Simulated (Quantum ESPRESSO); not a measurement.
# AlN (P6_3mc): converging a phonon run, part 7 of 9

Aim: how the phonons of AlN (P6_3mc) move with one setting, and at what cost.

Quantum ESPRESSO 7.5; DFT LDA, scalar-relativistic, plane waves, PseudoDojo norm-conserving pseudopotentials.

So far. Step 45 (Linear response at Γ, ecutrho 1008 Ry): The highest optical mode without the LO-TO term lies at 735.9 cm⁻¹, +0.0 from the run before, and the lowest at 241.6 cm⁻¹. Step 46 (The series together: ecutrho/ecutwfc): The optical modes lie up to 0.0 cm⁻¹ from the reference run of the series, and 0.00 cm⁻¹ in the run next to it. These are the frequencies of ph.x before the sum rule. The relaxed cell has a = 3.082, c = 4.933 Å (conventional setting).

The database entry behind the starting cell differs from later determinations by our own check (inner coordinate u about 0.002 short), so it need not match the best structure at ambient conditions.

## (48) Linear response at Γ, conv_thr 0.0001 Ry

A loose ground state leaves noise in the wavefunctions that the response inherits.

It starts from a fresh copy of the ground state of step 47.

ph.in reads:

```
phonons
&INPUTPH
  prefix = 'x'
  outdir = './tmp'
  fildyn = 's.dyn'
  tr2_ph = 1.0d-18
  epsil  = .true.
/
0.000000000000 0.000000000000 0.000000000000
```

On the command line:

```bash
OMP_NUM_THREADS=1 mpirun -n 8 ph.x -nk 8 -in ph.in > ph.out
```

The program printed:

```text
[banners, grids, parts of the stress and lines that vanish by symmetry left out]
[banner, memory and clock lines left out]
Program PHONON v.7.5

[...]
Exchange-correlation= PW
                           (   1   4   0   0   0   0   0)
[...]
kinetic-energy cut-off    =      84.0000  Ry
     charge density cut-off    =     336.0000  Ry
     convergence threshold     =      1.0E-18
[...]
Exchange-correlation= PW
                           (   1   4   0   0   0   0   0)
[...]
q = (   0.0000000   0.0000000   0.0000000 )
     13 Sym.Ops. (with q -> -q+G )
     G cutoff =  288.7026  (  28315 G-vectors)     FFT grid: ( 36, 36, 60)
     number of k points=    48
[...]
Mode symmetry, C_6v (6mm)  point group:
[...]
Dielectric constant
[...]
End of electric fields calculation
          Dielectric constant in cartesian axis
          (       4.337391224      -0.000000000       0.000000000 )
[...]
freq (    2) =       4.751544 [THz] =     158.494456 [cm-1]
     freq (    3) =       4.751544 [THz] =     158.494456 [cm-1]
     freq (    4) =       8.424519 [THz] =     281.011691 [cm-1]
     freq (    5) =       8.424519 [THz] =     281.011691 [cm-1]
     freq (    6) =      16.619161 [THz] =     554.355553 [cm-1]
     freq (    7) =      20.099900 [THz] =     670.460494 [cm-1]
     freq (    8) =      21.517649 [THz] =     717.751504 [cm-1]
     freq (    9) =      21.517649 [THz] =     717.751504 [cm-1]
     freq (   10) =      21.731997 [THz] =     724.901386 [cm-1]
     freq (   11) =      21.731997 [THz] =     724.901386 [cm-1]
     freq (   12) =      23.697798 [THz] =     790.473448 [cm-1]
[...]
Mode symmetry, C_6v (6mm)  point group:
     freq (   1-   1) =        156.1  [cm-1]   --> A_1             I+R
     freq (   2-   3) =        158.5  [cm-1]   --> E_1             I+R
     freq (   4-   5) =        281.0  [cm-1]   --> E_2             R
     freq (   6-   6) =        554.4  [cm-1]   --> B_1
     freq (   7-   7) =        670.5  [cm-1]   --> A_1             I+R
     freq (   8-   9) =        717.8  [cm-1]   --> E_2             R
     freq (  10-  11) =        724.9  [cm-1]   --> E_1             I+R
     freq (  12-  12) =        790.5  [cm-1]   --> B_1
```

Elapsed: 2.3 min, on 8 MPI ranks of Arm Neoverse V1, shared host; 19 min of CPU time.

## (49) Self-consistent run for the response, conv_thr 1e-06 Ry

scf.in reads:

```
&CONTROL
  calculation = 'scf'
  prefix      = 'x'
  outdir      = './tmp'
  pseudo_dir  = './pseudo'
  tprnfor     = .true.
  tstress     = .true.
/
&SYSTEM
  ibrav       = 4
  celldm(1)   = 5.82419098
  celldm(3)   = 1.60067106
  nat         = 4
  ntyp        = 2
  ecutwfc     = 84.0
  occupations = 'fixed'
  nbnd        = 10
/
&ELECTRONS
  conv_thr         = 1.0d-06
  mixing_beta      = 0.7
  electron_maxstep = 100
/
ATOMIC_SPECIES
 Al     26.9815  Al.upf
 N      14.0070  N.upf
ATOMIC_POSITIONS crystal
 Al     0.333333333   0.666666667  -0.000975439
 Al     0.666666667   0.333333333   0.499024561
 N      0.333333333   0.666666667   0.380975439
 N      0.666666667   0.333333333   0.880975439
K_POINTS automatic
 9 9 6 0 0 0
```

On the command line:

```bash
OMP_NUM_THREADS=1 mpirun -n 8 pw.x -nk 8 -in scf.in > scf.out
```

The program printed:

```text
[banners, grids, parts of the stress and lines that vanish by symmetry left out]
[banner, memory and clock lines left out]
Program PWSCF v.7.5

[...]
kinetic-energy cutoff     =      84.0000  Ry
     charge density cutoff     =     336.0000  Ry
     scf convergence threshold =      1.0E-06
[...]
Exchange-correlation= SLA  PW   NOGX NOGC
                           (   1   4   0   0   0   0   0)
[...]
12 Sym. Ops. (no inversion) found ( 6 have fractional translation)
[...]
number of k points=    48
[...]
End of self-consistent calculation
[...]
highest occupied, lowest unoccupied level (ev):     7.1350   11.6289
!    total energy              =     -51.37509735 Ry
[...]
convergence has been achieved in   9 iterations
[...]
atom    1 type  1   force =     0.00000000    0.00000000    0.00001671
     atom    2 type  1   force =     0.00000000   -0.00000000    0.00001671
     atom    3 type  2   force =     0.00000000   -0.00000000   -0.00001671
     atom    4 type  2   force =    -0.00000000   -0.00000000   -0.00001671
     Total force =     0.000033     Total SCF correction =     0.000018
[...]
total   stress  (Ry/bohr**3)                   (kbar)     P=        0.30
[...]
XML data file, charge density, pseudopotentials, collected wavefunctions
```

Run time: 5.4 s. Hardware: 8 MPI ranks; 43 s of CPU time.

## (50) Linear response at Γ, conv_thr 1e-06 Ry

It starts from a fresh copy of the ground state of step 49.

ph.in is that of step 48.

On the command line:

```bash
OMP_NUM_THREADS=1 mpirun -n 8 ph.x -nk 8 -in ph.in > ph.out
```

The program printed:

```text
[banners, grids, parts of the stress and lines that vanish by symmetry left out]
[banner, memory and clock lines left out]
Program PHONON v.7.5

[...]
Exchange-correlation= PW
                           (   1   4   0   0   0   0   0)
[...]
kinetic-energy cut-off    =      84.0000  Ry
     charge density cut-off    =     336.0000  Ry
     convergence threshold     =      1.0E-18
[...]
Exchange-correlation= PW
                           (   1   4   0   0   0   0   0)
[...]
q = (   0.0000000   0.0000000   0.0000000 )
     13 Sym.Ops. (with q -> -q+G )
     G cutoff =  288.7026  (  28315 G-vectors)     FFT grid: ( 36, 36, 60)
     number of k points=    48
[...]
Mode symmetry, C_6v (6mm)  point group:
[...]
Dielectric constant
[...]
End of electric fields calculation
          Dielectric constant in cartesian axis
          (       4.344876992      -0.000000000       0.000000000 )
[...]
freq (    2) =       0.204320 [THz] =       6.815382 [cm-1]
     freq (    3) =       0.295638 [THz] =       9.861419 [cm-1]
     freq (    4) =       7.242801 [THz] =     241.593832 [cm-1]
     freq (    5) =       7.242801 [THz] =     241.593832 [cm-1]
     freq (    6) =      16.635681 [THz] =     554.906592 [cm-1]
     freq (    7) =      18.752660 [THz] =     625.521394 [cm-1]
     freq (    8) =      20.173219 [THz] =     672.906158 [cm-1]
     freq (    9) =      20.173219 [THz] =     672.906158 [cm-1]
     freq (   10) =      20.494255 [THz] =     683.614746 [cm-1]
     freq (   11) =      20.494255 [THz] =     683.614746 [cm-1]
     freq (   12) =      22.066512 [THz] =     736.059609 [cm-1]
[...]
Mode symmetry, C_6v (6mm)  point group:
     freq (   1-   2) =          6.8  [cm-1]   --> E_1             I+R
     freq (   3-   3) =          9.9  [cm-1]   --> A_1             I+R
     freq (   4-   5) =        241.6  [cm-1]   --> E_2             R
     freq (   6-   6) =        554.9  [cm-1]   --> B_1
     freq (   7-   7) =        625.5  [cm-1]   --> A_1             I+R
     freq (   8-   9) =        672.9  [cm-1]   --> E_2             R
     freq (  10-  11) =        683.6  [cm-1]   --> E_1             I+R
     freq (  12-  12) =        736.1  [cm-1]   --> B_1
```

Run time: 2.3 min. Hardware: 8 MPI ranks; 19 min of CPU time.

## (51) Ground state, conv_thr 1e-08 Ry

Changes to scf.in since step 49:

```diff
@@ -19,3 +19,3 @@
 &ELECTRONS
-  conv_thr         = 1.0d-06
+  conv_thr         = 1.0d-08
   mixing_beta      = 0.7
```

On the command line:

```bash
OMP_NUM_THREADS=1 mpirun -n 8 pw.x -nk 8 -in scf.in > scf.out
```

The program printed:

```text
[banners, grids, parts of the stress and lines that vanish by symmetry left out]
[banner, memory and clock lines left out]
Program PWSCF v.7.5

[...]
kinetic-energy cutoff     =      84.0000  Ry
     charge density cutoff     =     336.0000  Ry
     scf convergence threshold =      1.0E-08
[...]
Exchange-correlation= SLA  PW   NOGX NOGC
                           (   1   4   0   0   0   0   0)
[...]
12 Sym. Ops. (no inversion) found ( 6 have fractional translation)
[...]
number of k points=    48
[...]
End of self-consistent calculation
[...]
highest occupied, lowest unoccupied level (ev):     7.1378   11.6303
!    total energy              =     -51.37509763 Ry
[...]
convergence has been achieved in  13 iterations
[...]
atom    1 type  1   force =     0.00000000    0.00000000   -0.00000639
     atom    2 type  1   force =     0.00000000   -0.00000000   -0.00000639
     atom    3 type  2   force =     0.00000000    0.00000000    0.00000639
     atom    4 type  2   force =     0.00000000    0.00000000    0.00000639
     Total force =     0.000013     Total SCF correction =     0.000000
[...]
total   stress  (Ry/bohr**3)                   (kbar)     P=        0.04
[...]
XML data file, charge density, pseudopotentials, collected wavefunctions
```

Run time: 6.7 s. Hardware: 8 MPI ranks.

## (52) Zone-centre response, conv_thr 1e-08 Ry

It starts from a fresh copy of the ground state of step 51.

ph.in is that of step 50.

On the command line:

```bash
OMP_NUM_THREADS=1 mpirun -n 8 ph.x -nk 8 -in ph.in > ph.out
```

The program printed:

```text
[banners, grids, parts of the stress and lines that vanish by symmetry left out]
[banner, memory and clock lines left out]
Program PHONON v.7.5

[...]
Exchange-correlation= PW
                           (   1   4   0   0   0   0   0)
[...]
kinetic-energy cut-off    =      84.0000  Ry
     charge density cut-off    =     336.0000  Ry
     convergence threshold     =      1.0E-18
[...]
Exchange-correlation= PW
                           (   1   4   0   0   0   0   0)
[...]
q = (   0.0000000   0.0000000   0.0000000 )
     13 Sym.Ops. (with q -> -q+G )
     G cutoff =  288.7026  (  28315 G-vectors)     FFT grid: ( 36, 36, 60)
     number of k points=    48
[...]
Mode symmetry, C_6v (6mm)  point group:
[...]
Dielectric constant
[...]
End of electric fields calculation
          Dielectric constant in cartesian axis
          (       4.347811570       0.000000000       0.000000000 )
[...]
freq (    2) =      -0.421007 [THz] =     -14.043268 [cm-1]
     freq (    3) =      -0.421007 [THz] =     -14.043268 [cm-1]
     freq (    4) =       7.231128 [THz] =     241.204479 [cm-1]
     freq (    5) =       7.231128 [THz] =     241.204479 [cm-1]
     freq (    6) =      16.634269 [THz] =     554.859484 [cm-1]
     freq (    7) =      18.738614 [THz] =     625.052873 [cm-1]
     freq (    8) =      20.160661 [THz] =     672.487277 [cm-1]
     freq (    9) =      20.160661 [THz] =     672.487277 [cm-1]
     freq (   10) =      20.483546 [THz] =     683.257562 [cm-1]
     freq (   11) =      20.483546 [THz] =     683.257562 [cm-1]
     freq (   12) =      22.049698 [THz] =     735.498764 [cm-1]
[...]
Mode symmetry, C_6v (6mm)  point group:
     freq (   1-   1) =        -14.1  [cm-1]   --> A_1             I+R
     freq (   2-   3) =        -14.0  [cm-1]   --> E_1             I+R
     freq (   4-   5) =        241.2  [cm-1]   --> E_2             R
     freq (   6-   6) =        554.9  [cm-1]   --> B_1
     freq (   7-   7) =        625.1  [cm-1]   --> A_1             I+R
     freq (   8-   9) =        672.5  [cm-1]   --> E_2             R
     freq (  10-  11) =        683.3  [cm-1]   --> E_1             I+R
     freq (  12-  12) =        735.5  [cm-1]   --> B_1
```

It took 2.3 min on 8 MPI ranks.

## (53) Ground state, conv_thr 1e-10 Ry

Changes to scf.in since step 51:

```diff
@@ -19,3 +19,3 @@
 &ELECTRONS
-  conv_thr         = 1.0d-08
+  conv_thr         = 1.0d-10
   mixing_beta      = 0.7
```

On the command line:

```bash
OMP_NUM_THREADS=1 mpirun -n 8 pw.x -nk 8 -in scf.in > scf.out
```

The program printed:

```text
[banners, grids, parts of the stress and lines that vanish by symmetry left out]
[banner, memory and clock lines left out]
Program PWSCF v.7.5

[...]
kinetic-energy cutoff     =      84.0000  Ry
     charge density cutoff     =     336.0000  Ry
     scf convergence threshold =      1.0E-10
[...]
Exchange-correlation= SLA  PW   NOGX NOGC
                           (   1   4   0   0   0   0   0)
[...]
12 Sym. Ops. (no inversion) found ( 6 have fractional translation)
[...]
number of k points=    48
[...]
End of self-consistent calculation
[...]
highest occupied, lowest unoccupied level (ev):     7.1376   11.6303
!    total energy              =     -51.37509764 Ry
[...]
convergence has been achieved in  14 iterations
[...]
atom    1 type  1   force =     0.00000000    0.00000000   -0.00000642
     atom    2 type  1   force =     0.00000000    0.00000000   -0.00000642
     atom    3 type  2   force =     0.00000000    0.00000000    0.00000642
     atom    4 type  2   force =     0.00000000    0.00000000    0.00000642
     Total force =     0.000013     Total SCF correction =     0.000000
[...]
total   stress  (Ry/bohr**3)                   (kbar)     P=        0.12
[...]
XML data file, charge density, pseudopotentials, collected wavefunctions
```

It took 7 s on 8 MPI ranks.

## (54) Zone-centre response, conv_thr 1e-10 Ry

It starts from a fresh copy of the ground state of step 53.

ph.in is that of step 52.

On the command line:

```bash
OMP_NUM_THREADS=1 mpirun -n 8 ph.x -nk 8 -in ph.in > ph.out
```

The program printed:

```text
[banners, grids, parts of the stress and lines that vanish by symmetry left out]
[banner, memory and clock lines left out]
Program PHONON v.7.5

[...]
Exchange-correlation= PW
                           (   1   4   0   0   0   0   0)
[...]
kinetic-energy cut-off    =      84.0000  Ry
     charge density cut-off    =     336.0000  Ry
     convergence threshold     =      1.0E-18
[...]
Exchange-correlation= PW
                           (   1   4   0   0   0   0   0)
[...]
q = (   0.0000000   0.0000000   0.0000000 )
     13 Sym.Ops. (with q -> -q+G )
     G cutoff =  288.7026  (  28315 G-vectors)     FFT grid: ( 36, 36, 60)
     number of k points=    48
[...]
Mode symmetry, C_6v (6mm)  point group:
[...]
Dielectric constant
[...]
End of electric fields calculation
          Dielectric constant in cartesian axis
          (       4.347562773       0.000000000       0.000000000 )
[...]
freq (    2) =      -0.148552 [THz] =      -4.955159 [cm-1]
     freq (    3) =      -0.146758 [THz] =      -4.895333 [cm-1]
     freq (    4) =       7.240157 [THz] =     241.505626 [cm-1]
     freq (    5) =       7.240157 [THz] =     241.505626 [cm-1]
     freq (    6) =      16.634289 [THz] =     554.860155 [cm-1]
     freq (    7) =      18.746735 [THz] =     625.323757 [cm-1]
     freq (    8) =      20.168689 [THz] =     672.755033 [cm-1]
     freq (    9) =      20.168689 [THz] =     672.755033 [cm-1]
     freq (   10) =      20.490845 [THz] =     683.501012 [cm-1]
     freq (   11) =      20.490845 [THz] =     683.501012 [cm-1]
     freq (   12) =      22.060117 [THz] =     735.846281 [cm-1]
[...]
Mode symmetry, C_6v (6mm)  point group:
     freq (   1-   2) =         -5.0  [cm-1]   --> E_1             I+R
     freq (   3-   3) =         -4.9  [cm-1]   --> A_1             I+R
     freq (   4-   5) =        241.5  [cm-1]   --> E_2             R
     freq (   6-   6) =        554.9  [cm-1]   --> B_1
     freq (   7-   7) =        625.3  [cm-1]   --> A_1             I+R
     freq (   8-   9) =        672.8  [cm-1]   --> E_2             R
     freq (  10-  11) =        683.5  [cm-1]   --> E_1             I+R
     freq (  12-  12) =        735.8  [cm-1]   --> B_1
```

Run time: 2.3 min. Hardware: 8 MPI ranks.

The highest optical mode without the LO-TO term lies at 735.9 cm⁻¹, +0.4 from the run before, and the lowest at 241.5 cm⁻¹; 71 response iterations.

## (55) Self-consistent run for the response, conv_thr 1e-12 Ry

Changes to scf.in since step 53:

```diff
@@ -19,3 +19,3 @@
 &ELECTRONS
-  conv_thr         = 1.0d-10
+  conv_thr         = 1.0d-12
   mixing_beta      = 0.7
```

On the command line:

```bash
OMP_NUM_THREADS=1 mpirun -n 8 pw.x -nk 8 -in scf.in > scf.out
```

The program printed:

```text
[banners, grids, parts of the stress and lines that vanish by symmetry left out]
[banner, memory and clock lines left out]
Program PWSCF v.7.5

[...]
kinetic-energy cutoff     =      84.0000  Ry
     charge density cutoff     =     336.0000  Ry
     scf convergence threshold =      1.0E-12
[...]
Exchange-correlation= SLA  PW   NOGX NOGC
                           (   1   4   0   0   0   0   0)
[...]
12 Sym. Ops. (no inversion) found ( 6 have fractional translation)
[...]
number of k points=    48
[...]
End of self-consistent calculation
[...]
highest occupied, lowest unoccupied level (ev):     7.1376   11.6303
!    total energy              =     -51.37509764 Ry
[...]
convergence has been achieved in  19 iterations
[...]
atom    1 type  1   force =     0.00000000    0.00000000   -0.00000654
     atom    2 type  1   force =    -0.00000000    0.00000000   -0.00000654
     atom    3 type  2   force =     0.00000000    0.00000000    0.00000654
     atom    4 type  2   force =     0.00000000    0.00000000    0.00000654
     Total force =     0.000013     Total SCF correction =     0.000000
[...]
total   stress  (Ry/bohr**3)                   (kbar)     P=        0.13
[...]
XML data file, charge density, pseudopotentials, collected wavefunctions
```

It took 9.1 s on 8 MPI ranks; 71 s of CPU time.

## (56) Zone-centre response, conv_thr 1e-12 Ry

It starts from a fresh copy of the ground state of step 55.

ph.in is that of step 54.

On the command line:

```bash
OMP_NUM_THREADS=1 mpirun -n 8 ph.x -nk 8 -in ph.in > ph.out
```

The program printed:

```text
[banners, grids, parts of the stress and lines that vanish by symmetry left out]
[banner, memory and clock lines left out]
Program PHONON v.7.5

[...]
Exchange-correlation= PW
                           (   1   4   0   0   0   0   0)
[...]
kinetic-energy cut-off    =      84.0000  Ry
     charge density cut-off    =     336.0000  Ry
     convergence threshold     =      1.0E-18
[...]
Exchange-correlation= PW
                           (   1   4   0   0   0   0   0)
[...]
q = (   0.0000000   0.0000000   0.0000000 )
     13 Sym.Ops. (with q -> -q+G )
     G cutoff =  288.7026  (  28315 G-vectors)     FFT grid: ( 36, 36, 60)
     number of k points=    48
[...]
Mode symmetry, C_6v (6mm)  point group:
[...]
Dielectric constant
[...]
End of electric fields calculation
          Dielectric constant in cartesian axis
          (       4.347561386       0.000000000       0.000000000 )
[...]
freq (    2) =      -0.032252 [THz] =      -1.075801 [cm-1]
     freq (    3) =      -0.032252 [THz] =      -1.075801 [cm-1]
     freq (    4) =       7.241375 [THz] =     241.546254 [cm-1]
     freq (    5) =       7.241375 [THz] =     241.546254 [cm-1]
     freq (    6) =      16.634250 [THz] =     554.858866 [cm-1]
     freq (    7) =      18.747813 [THz] =     625.359744 [cm-1]
     freq (    8) =      20.169796 [THz] =     672.791973 [cm-1]
     freq (    9) =      20.169796 [THz] =     672.791973 [cm-1]
     freq (   10) =      20.491857 [THz] =     683.534785 [cm-1]
     freq (   11) =      20.491857 [THz] =     683.534785 [cm-1]
     freq (   12) =      22.061518 [THz] =     735.893042 [cm-1]
[...]
Mode symmetry, C_6v (6mm)  point group:
     freq (   1-   1) =         -1.1  [cm-1]   --> A_1             I+R
     freq (   2-   3) =         -1.1  [cm-1]   --> E_1             I+R
     freq (   4-   5) =        241.5  [cm-1]   --> E_2             R
     freq (   6-   6) =        554.9  [cm-1]   --> B_1
     freq (   7-   7) =        625.4  [cm-1]   --> A_1             I+R
     freq (   8-   9) =        672.8  [cm-1]   --> E_2             R
     freq (  10-  11) =        683.5  [cm-1]   --> E_1             I+R
     freq (  12-  12) =        735.9  [cm-1]   --> B_1
```

It took 2.4 min on 8 MPI ranks.

The highest optical mode without the LO-TO term lies at 735.9 cm⁻¹, +0.0 from the run before, and the lowest at 241.6 cm⁻¹; 71 response iterations.

## (57) The series together: conv_thr

No sum rule. Series, by row:

```tsv
conv_thr (Ry)	mode 1 (cm⁻¹)	mode 2 (cm⁻¹)	mode 3 (cm⁻¹)	mode 4 (cm⁻¹)	mode 5 (cm⁻¹)	mode 6 (cm⁻¹)	mode 7 (cm⁻¹)	mode 8 (cm⁻¹)	mode 9 (cm⁻¹)	mode 10 (cm⁻¹)	mode 11 (cm⁻¹)	mode 12 (cm⁻¹)	mean ε∞	pressure (GPa)	CPU time (s)
1.00e-4	156.1	158.5	158.5	281	281	554.4	670.5	717.8	717.8	724.9	724.9	790.5	4.409	1.15	1152
1.00e-6	6.82	6.82	9.86	241.6	241.6	554.9	625.5	672.9	672.9	683.6	683.6	736.1	4.417	0.03	1158
1.00e-8	-14.12	-14.04	-14.04	241.2	241.2	554.9	625	672.5	672.5	683.3	683.3	735.5	4.42	0	1178
1.00e-10	-4.96	-4.96	-4.9	241.5	241.5	554.9	625.3	672.8	672.8	683.5	683.5	735.9	4.42	0.01	1175
1.00e-12	-1.11	-1.08	-1.08	241.6	241.6	554.9	625.4	672.8	672.8	683.5	683.5	735.9	4.42	0.01	1199
```

Shifts of the modes along the series. The frequency less that of the tightest run by log10 conv_thr:

```tsv
log10 conv_thr	optical mode 3 (cm⁻¹)	optical mode 4 (cm⁻¹)	optical mode 5 (cm⁻¹)	optical mode 7 (cm⁻¹)	optical mode 9 (cm⁻¹)
-12.00	0	0	0	0	0
-10.00	0	-0.04	-0.03	-0.03	-0.04
-8.00	0	-0.31	-0.3	-0.27	-0.39
-6.00	0.05	0.16	0.12	0.08	0.17
-4.00	-0.5	45.1	45.0	41.4	54.6
```

The optical modes lie up to 54.6 cm⁻¹ from the reference run of the series, and 0.04 cm⁻¹ in the run next to it. These are the frequencies of ph.x before the sum rule.

(Part 7 of 9 ends here.)

[Host names and launcher messages were left out of these logs when they were recorded.]

[Logs are printed without paths, hosts, clocks, repeated set-up lines and the standing remarks that a program may print on its own settings, such as how far it seeks lower states.]

[Hosts, paths, dates, database ids (printed as entryN), source tags and the programs' standing remarks are cut or masked in the printed files.]
